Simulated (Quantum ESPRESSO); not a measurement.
# AlAs (F-43m): a volume series of phonon spectra, part 3 of 8

Aim: how the vibrations of AlAs shift with volume, and the expansion that follows.

Experimental results on record:
- heat capacity C_P per formula unit 45.8 J/mol/K and bulk modulus 77 GPa near room temperature (given in “High-Throughput Prediction of Finite-Temperature Properties using the Quasi-Harmonic Approximation”, 2016, arXiv:1603.06924)

Quantum ESPRESSO 7.5; DFT LDA, scalar-relativistic, plane waves, GBRV ultrasoft pseudopotentials.

So far. Step 2 (A first coarse run): The start is under -0.95 GPa at this level and looks like an insulator or semiconductor on this mesh. Step 3 (Finding the static equilibrium): After the last step pw.x solved the final cell once more on a basis chosen for it, which moves the energy without moving the atoms.

### 4. Ground state at this cell

A tight ground state at this cell gives the energy of this member; its pressure is the stress at this cutoff, which can carry an offset from the finite basis.

scf.in reads:

```
&control
   calculation = 'scf'
   prefix = 'x'
   outdir = './tmp'
   pseudo_dir = './pseudo'
   tprnfor = .true.
   tstress = .true.
/
&system
   ibrav = 0
   nat = 2
   ntyp = 2
   ecutwfc = 40.0
   ecutrho = 240.0
   occupations = 'fixed'
   nbnd = 6
/
&electrons
   conv_thr = 1.0d-12
   mixing_beta = 0.7
   electron_maxstep = 100
/
ATOMIC_SPECIES
 Al     26.9815  Al.upf
 As     74.9216  As.upf
CELL_PARAMETERS angstrom
     0.000000000    2.817978060    2.817978060
     2.817978060    0.000000000    2.817978060
     2.817978060    2.817978060    0.000000000
ATOMIC_POSITIONS crystal
 Al     0.000000000   0.000000000   0.000000000
 As     0.250000000   0.250000000   0.250000000
K_POINTS automatic
 8 8 8 0 0 0
```

On the command line:

```
OMP_NUM_THREADS=1 mpirun -n 4 pw.x -nk 4 -in scf.in > scf.out
```

Log:

```text
[banner, memory and clock lines left out]
Program PWSCF v.7.5

     Message from routine setup:
     using ibrav=0 with symmetry is DISCOURAGED, use correct ibrav instead

     G-vector sticks info

     bravais-lattice index     =            0
     lattice parameter (alat)  =       7.5310  a.u.
     unit-cell volume          =     302.0226 (a.u.)^3
     number of atoms/cell      =            2
     number of atomic types    =            2
     number of electrons       =         8.00
     number of Kohn-Sham states=            6
     kinetic-energy cutoff     =      40.0000  Ry
     charge density cutoff     =     240.0000  Ry
     scf convergence threshold =      1.0E-12
     mixing beta               =       0.7000
     number of iterations used =            8  plain     mixing
     Exchange-correlation= SLA  PZ   NOGX NOGC
                           (   1   1   0   0   0   0   0)

     celldm(1)=   7.530980  celldm(2)=   0.000000  celldm(3)=   0.000000
     celldm(4)=   0.000000  celldm(5)=   0.000000  celldm(6)=   0.000000

     crystal axes: (cart. coord. in units of alat)
               a(1) = (   0.000000   0.707107   0.707107 )
               a(2) = (   0.707107   0.000000   0.707107 )
               a(3) = (   0.707107   0.707107   0.000000 )

     reciprocal axes: (cart. coord. in units 2 pi/alat)
               b(1) = ( -0.707107  0.707107  0.707107 )
               b(2) = (  0.707107 -0.707107  0.707107 )
               b(3) = (  0.707107  0.707107 -0.707107 )

     PseudoPot. # 1 for Al read from file:
     ./pseudo/Al.upf
     Pseudo is Ultrasoft + core correction, Zval =  3.0
     Using radial grid of  893 points,  3 beta functions with:
                l(1) =   0
                l(2) =   1
                l(3) =   2
     Q(r) pseudized with  8 coefficients,  rinner =    0.900   0.900   0.900
                                                       0.900   0.900

     PseudoPot. # 2 for As read from file:
     ./pseudo/As.upf
     Pseudo is Ultrasoft + core correction, Zval =  5.0
     Using radial grid of  875 points,  6 beta functions with:
                l(1) =   0
                l(2) =   0
                l(3) =   1
                l(4) =   1
                l(5) =   2
                l(6) =   2
     Q(r) pseudized with  8 coefficients,  rinner =    1.300   1.300   1.300
                                                       1.300   1.300

     atomic species   valence    mass     pseudopotential
     Al                3.00    26.98150     Al( 1.00)
     As                5.00    74.92160     As( 1.00)

     24 Sym. Ops. (no inversion) found

   Cartesian axes

     site n.     atom                  positions (alat units)
         1        Al     tau(   1) = (   0.0000000   0.0000000   0.0000000  )
         2        As     tau(   2) = (   0.3535534   0.3535534   0.3535534  )

     number of k points=    29
                       cart. coord. in units 2pi/alat
        k(    1) = (   0.0000000   0.0000000   0.0000000), wk =   0.0039062
        k(    2) = (   0.0883883   0.0883883  -0.0883883), wk =   0.0312500
        k(    3) = (   0.1767767   0.1767767  -0.1767767), wk =   0.0312500
        k(    4) = (   0.2651650   0.2651650  -0.2651650), wk =   0.0312500
        k(    5) = (  -0.3535534  -0.3535534   0.3535534), wk =   0.0156250
        k(    6) = (   0.1767767   0.0000000   0.0000000), wk =   0.0234375
        k(    7) = (   0.2651650   0.0883883  -0.0883883), wk =   0.0937500
        k(    8) = (   0.3535534   0.1767767  -0.1767767), wk =   0.0937500
        k(    9) = (  -0.2651650  -0.4419417   0.4419417), wk =   0.0937500
        k(   10) = (  -0.1767767  -0.3535534   0.3535534), wk =   0.0937500
        k(   11) = (  -0.0883883  -0.2651650   0.2651650), wk =   0.0937500
        k(   12) = (   0.0000000  -0.1767767   0.1767767), wk =   0.0468750
        k(   13) = (   0.3535534   0.0000000   0.0000000), wk =   0.0234375
        k(   14) = (   0.4419417   0.0883883  -0.0883883), wk =   0.0937500
        k(   15) = (  -0.1767767  -0.5303301   0.5303301), wk =   0.0937500
        k(   16) = (  -0.0883883  -0.4419417   0.4419417), wk =   0.0937500
[...]
k(   22) = (   0.3535534   0.1767767   0.0000000), wk =   0.0937500
        k(   23) = (  -0.2651650  -0.4419417   0.6187184), wk =   0.1875000
        k(   24) = (  -0.1767767  -0.3535534   0.5303301), wk =   0.0937500
        k(   25) = (  -0.1767767  -0.5303301   0.7071068), wk =   0.0937500
        k(   26) = (  -0.0883883  -0.4419417   0.6187184), wk =   0.1875000
        k(   27) = (   0.0000000  -0.3535534   0.5303301), wk =   0.0937500
        k(   28) = (  -0.7071068   0.1767767  -0.0000000), wk =   0.0468750
        k(   29) = (  -0.7071068   0.3535534   0.0000000), wk =   0.0234375

     Dense  grid:    18907 G-vectors     FFT dimensions: (  40,  40,  40)

     Smooth grid:    10369 G-vectors     FFT dimensions: (  32,  32,  32)

     Initial potential from superposition of free atoms

     starting charge       7.9976, renormalised to       8.0000
     Starting wfcs are    8 randomized atomic wfcs

     per-process dynamical memory:    19.6 Mb

     Self-consistent Calculation

     iteration #  1     ecut=    40.00 Ry     beta= 0.70
     Davidson diagonalization with overlap
     ethr =  1.00E-02,  avg # of iterations =  2.9

     Threshold (ethr) on eigenvalues was too large:
     Diagonalizing with lowered threshold

     Davidson diagonalization with overlap
     ethr =  8.38E-04,  avg # of iterations =  1.1

     total energy              =     -46.50471912 Ry
     estimated scf accuracy    <       0.06816356 Ry

     iteration #  2     ecut=    40.00 Ry     beta= 0.70
     Davidson diagonalization with overlap
     ethr =  8.52E-04,  avg # of iterations =  2.0

     total energy              =     -46.51669579 Ry
     estimated scf accuracy    <       0.00837429 Ry

     iteration #  3     ecut=    40.00 Ry     beta= 0.70
     Davidson diagonalization with overlap
     ethr =  1.05E-04,  avg # of iterations =  2.6

     total energy              =     -46.51826956 Ry
     estimated scf accuracy    <       0.00028128 Ry

     iteration #  4     ecut=    40.00 Ry     beta= 0.70
     Davidson diagonalization with overlap
     ethr =  3.52E-06,  avg # of iterations =  5.0

     total energy              =     -46.51828366 Ry
     estimated scf accuracy    <       0.00001883 Ry

     iteration #  5     ecut=    40.00 Ry     beta= 0.70
     Davidson diagonalization with overlap
     ethr =  2.35E-07,  avg # of iterations =  3.3

     total energy              =     -46.51829139 Ry
     estimated scf accuracy    <       0.00000060 Ry

     iteration #  6     ecut=    40.00 Ry     beta= 0.70
     Davidson diagonalization with overlap
     ethr =  7.51E-09,  avg # of iterations =  5.5

     total energy              =     -46.51829277 Ry
     estimated scf accuracy    <       0.00000003 Ry

     iteration #  7     ecut=    40.00 Ry     beta= 0.70
     Davidson diagonalization with overlap
     ethr =  4.22E-10,  avg # of iterations =  3.9

     total energy              =     -46.51829279 Ry
     estimated scf accuracy    <          6.7E-09 Ry

     iteration #  8     ecut=    40.00 Ry     beta= 0.70
     Davidson diagonalization with overlap
     ethr =  8.36E-11,  avg # of iterations =  3.0

     total energy              =     -46.51829280 Ry
     estimated scf accuracy    <          4.1E-11 Ry

     iteration #  9     ecut=    40.00 Ry     beta= 0.70
     Davidson diagonalization with overlap
     ethr =  5.11E-13,  avg # of iterations =  7.1

     total energy              =     -46.51829280 Ry
     estimated scf accuracy    <          7.0E-12 Ry

     iteration # 10     ecut=    40.00 Ry     beta= 0.70
     Davidson diagonalization with overlap
     ethr =  1.00E-13,  avg # of iterations =  2.7

     End of self-consistent calculation

          k = 0.0000 0.0000 0.0000 (  1243 PWs)   bands (ev):

    -7.2590   4.7539   4.7539   4.7539   6.6835   9.0076

          k = 0.0884 0.0884-0.0884 (  1297 PWs)   bands (ev):

    -7.1039   3.2829   4.5881   4.5881   7.4550   9.2950

          k = 0.1768 0.1768-0.1768 (  1305 PWs)   bands (ev):

    -6.6728   1.2934   4.2628   4.2628   7.2717   9.6384

          k = 0.2652 0.2652-0.2652 (  1293 PWs)   bands (ev):

    -6.1136  -0.2796   4.0045   4.0045   6.9215   9.5167

          k =-0.3536-0.3536 0.3536 (  1308 PWs)   bands (ev):

    -5.8135  -0.9269   3.9108   3.9108   6.7901   9.3965

          k = 0.1768 0.0000 0.0000 (  1299 PWs)   bands (ev):

    -7.0518   3.3310   4.2399   4.2399   8.1417   8.3341

          k = 0.2652 0.0884-0.0884 (  1308 PWs)   bands (ev):

    -6.7103   1.8109   3.8457   3.8805   8.0267   8.8355

          k = 0.3536 0.1768-0.1768 (  1292 PWs)   bands (ev):

    -6.1795   0.2140   3.3933   3.6200   7.7342   9.2526

          k =-0.2652-0.4419 0.4419 (  1292 PWs)   bands (ev):

    -5.7521  -0.7365   3.0064   3.6326   7.5944   9.1641

          k =-0.1768-0.3536 0.3536 (  1285 PWs)   bands (ev):

    -5.8565  -0.5207   2.8626   3.8713   7.7011   9.3095

          k =-0.0884-0.2652 0.2652 (  1299 PWs)   bands (ev):

    -6.3691   0.7055   3.0388   4.2528   8.0059   9.7679

          k = 0.0000-0.1768 0.1768 (  1303 PWs)   bands (ev):

    -6.8553   2.2474   3.6635   4.5861   8.1252   9.1491

          k = 0.3536 0.0000 0.0000 (  1299 PWs)   bands (ev):

    -6.4707   1.4789   3.3768   3.3768   7.2416   8.4455

          k = 0.4419 0.0884-0.0884 (  1291 PWs)   bands (ev):

    -6.0229   0.4479   2.7381   3.1006   7.1733   8.4413

          k =-0.1768-0.5303 0.5303 (  1287 PWs)   bands (ev):

    -5.5803  -0.3817   1.9497   3.1001   7.2146   9.8668

          k =-0.0884-0.4419 0.4419 (  1287 PWs)   bands (ev):

    -5.5160  -0.4616   1.5234   3.3723   7.5134  10.5831

          k = 0.0000-0.3536 0.3536 (  1304 PWs)   bands (ev):

[...]
k = 0.5303-0.0000 0.0000 (  1282 PWs)   bands (ev):

[...]
k =-0.0884-0.6187 0.6187 (  1291 PWs)   bands (ev):

[...]
k = 0.0000-0.5303 0.5303 (  1288 PWs)   bands (ev):

[...]
k =-0.7071 0.0000 0.0000 (  1298 PWs)   bands (ev):

[...]
k = 0.3536 0.1768 0.0000 (  1297 PWs)   bands (ev):

[...]
k =-0.2652-0.4419 0.6187 (  1290 PWs)   bands (ev):

[...]
k =-0.1768-0.3536 0.5303 (  1286 PWs)   bands (ev):

[...]
k =-0.1768-0.5303 0.7071 (  1289 PWs)   bands (ev):

    -5.6125  -0.1418   2.1295   2.6588   7.4715   8.3866

          k =-0.0884-0.4419 0.6187 (  1286 PWs)   bands (ev):

    -5.3318  -0.4357   1.4605   2.4894   7.8852   9.8090

          k = 0.0000-0.3536 0.5303 (  1286 PWs)   bands (ev):

    -5.4315  -0.3149   1.3116   2.8144   8.3508   9.9761

          k =-0.7071 0.1768-0.0000 (  1290 PWs)   bands (ev):

    -5.2389  -0.6121   1.9893   2.1428   7.1557   8.0680

          k =-0.7071 0.3536 0.0000 (  1256 PWs)   bands (ev):

    -5.2218  -0.4116   1.4886   1.8451   9.0189  10.4091

     highest occupied, lowest unoccupied level (ev):     4.7539    6.0638

!    total energy              =     -46.51829280 Ry
     estimated scf accuracy    <          2.6E-13 Ry

     The total energy is the sum of the following terms:
     one-electron contribution =       4.14207986 Ry
     hartree contribution      =       1.62362048 Ry
     xc contribution           =     -35.38855623 Ry
     ewald contribution        =     -16.89543691 Ry

     convergence has been achieved in  10 iterations

     Forces acting on atoms (cartesian axes, Ry/au):

     atom    1 type  1   force =     0.00000000    0.00000000    0.00000000
     atom    2 type  2   force =     0.00000000    0.00000000    0.00000000

     Total force =     0.000000     Total SCF correction =     0.000000

     Computing stress (Cartesian axis) and pressure

          total   stress  (Ry/bohr**3)                   (kbar)     P=       -0.01
  -0.00000008   0.00000000   0.00000000           -0.01        0.00        0.00
   0.00000000  -0.00000008  -0.00000000            0.00       -0.01       -0.00
   0.00000000  -0.00000000  -0.00000008            0.00       -0.00       -0.01

     XML data file, charge density, pseudopotentials, collected wavefunctions
```

The job ended after 2.3 s (4 MPI ranks of Arm Neoverse V2, shared host).

On a basis chosen for the relaxed cell the pressure is -0.001 GPa, small enough for phonons.

(Continued in part 4 of 8.)

[Logs are printed without paths, hosts, clocks, repeated set-up lines and the standing remarks that a program may print on its own settings, such as how far it seeks lower states.]

[Hosts, paths, dates, database ids (printed as entryN), source tags and the programs' standing remarks are cut or masked in the printed files.]

[A step with changed settings may run another functional than the one named; its input shows which.]

[Of the runs on displaced cells, only some may be shown.]
